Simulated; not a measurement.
# Calculated records

## Lattice dynamics of LiH (Fm-3m)

Symmetry: Fm-3m, No. 225, cubic system. Conventional cell: a = 4.007 Å, b = 4.007 Å, c = 4.007 Å, α = 90.00°, β = 90.00°, γ = 90.00°. Nearest to Li lie 6 H at 2.00 Å. H has 6 Li at 2.00 Å nearest. Farther neighbours are not listed.

```
method                                                  : DFT PBE, scalar-relativistic, plane waves, PAW
program                                                 : unnamed code
settings of one run                                     : cutoff 420 eV, 12×12×12 k-mesh, 4×4×4 q-mesh, fixed occupations
cost                                                    : 3 runs, 31 s in all on 4 threads of Arm Neoverse V1, shared host (the runs of this entry)
notes                                                   : The database entry behind the starting cell differs from later determinations by our own check (the deuteride, about 0.2 % short). With the macroscopic field of the longitudinal modes the top of the zone-centre spectrum lies at 1080 cm⁻¹, against 585 cm⁻¹ without it. These are harmonic frequencies at zero temperature: anharmonic shifts, linewidths and thermal expansion are left out.
space group (within 0.01 Å)                             : Fm-3m
volume per atom                                         : 8.04 Å³
gap on the k-mesh                                       : 2.98 eV
highest optical mode at the zone centre (no LO-TO term) : 585 cm⁻¹
top of the zone-centre spectrum with the field          : 1080 cm⁻¹
lowest optical zone-centre mode                         : 585 cm⁻¹
mean high-frequency dielectric constant                 : 4.38
mean static dielectric constant                         : 14.9
largest Born charge (third of the trace)                : 1.02 e
lowest mode on the q mesh (acoustic modes at Γ apart)   : 201 cm⁻¹
highest frequency on the path or at a solved wavevector : 1082 cm⁻¹
zero-point energy per atom                              : 112 meV
heat capacity at 300 K                                  : 13.7 J/(mol atoms K)
vibrational entropy at 300 K                            : 9.65 J/(mol atoms K)
Debye temperature (second moment)                       : 1242 K
imaginary modes on the 4×4×4 q mesh                     : none
```

The structure is a minimum as far as tested: no mode is imaginary at the 8 irreducible wavevectors of the 4×4×4 mesh, and the softest away from the acoustic zeros lies at 201 cm⁻¹. Without the field, the optical modes at Γ form one degenerate level at 585 cm⁻¹.

[Logs are printed without paths, hosts, clocks, repeated set-up lines and the standing remarks that a program may print on its own settings, such as how far it seeks lower states.]

[Hosts, paths, dates, database ids (printed as entryN), source tags and the programs' standing remarks are cut or masked in the printed files.]
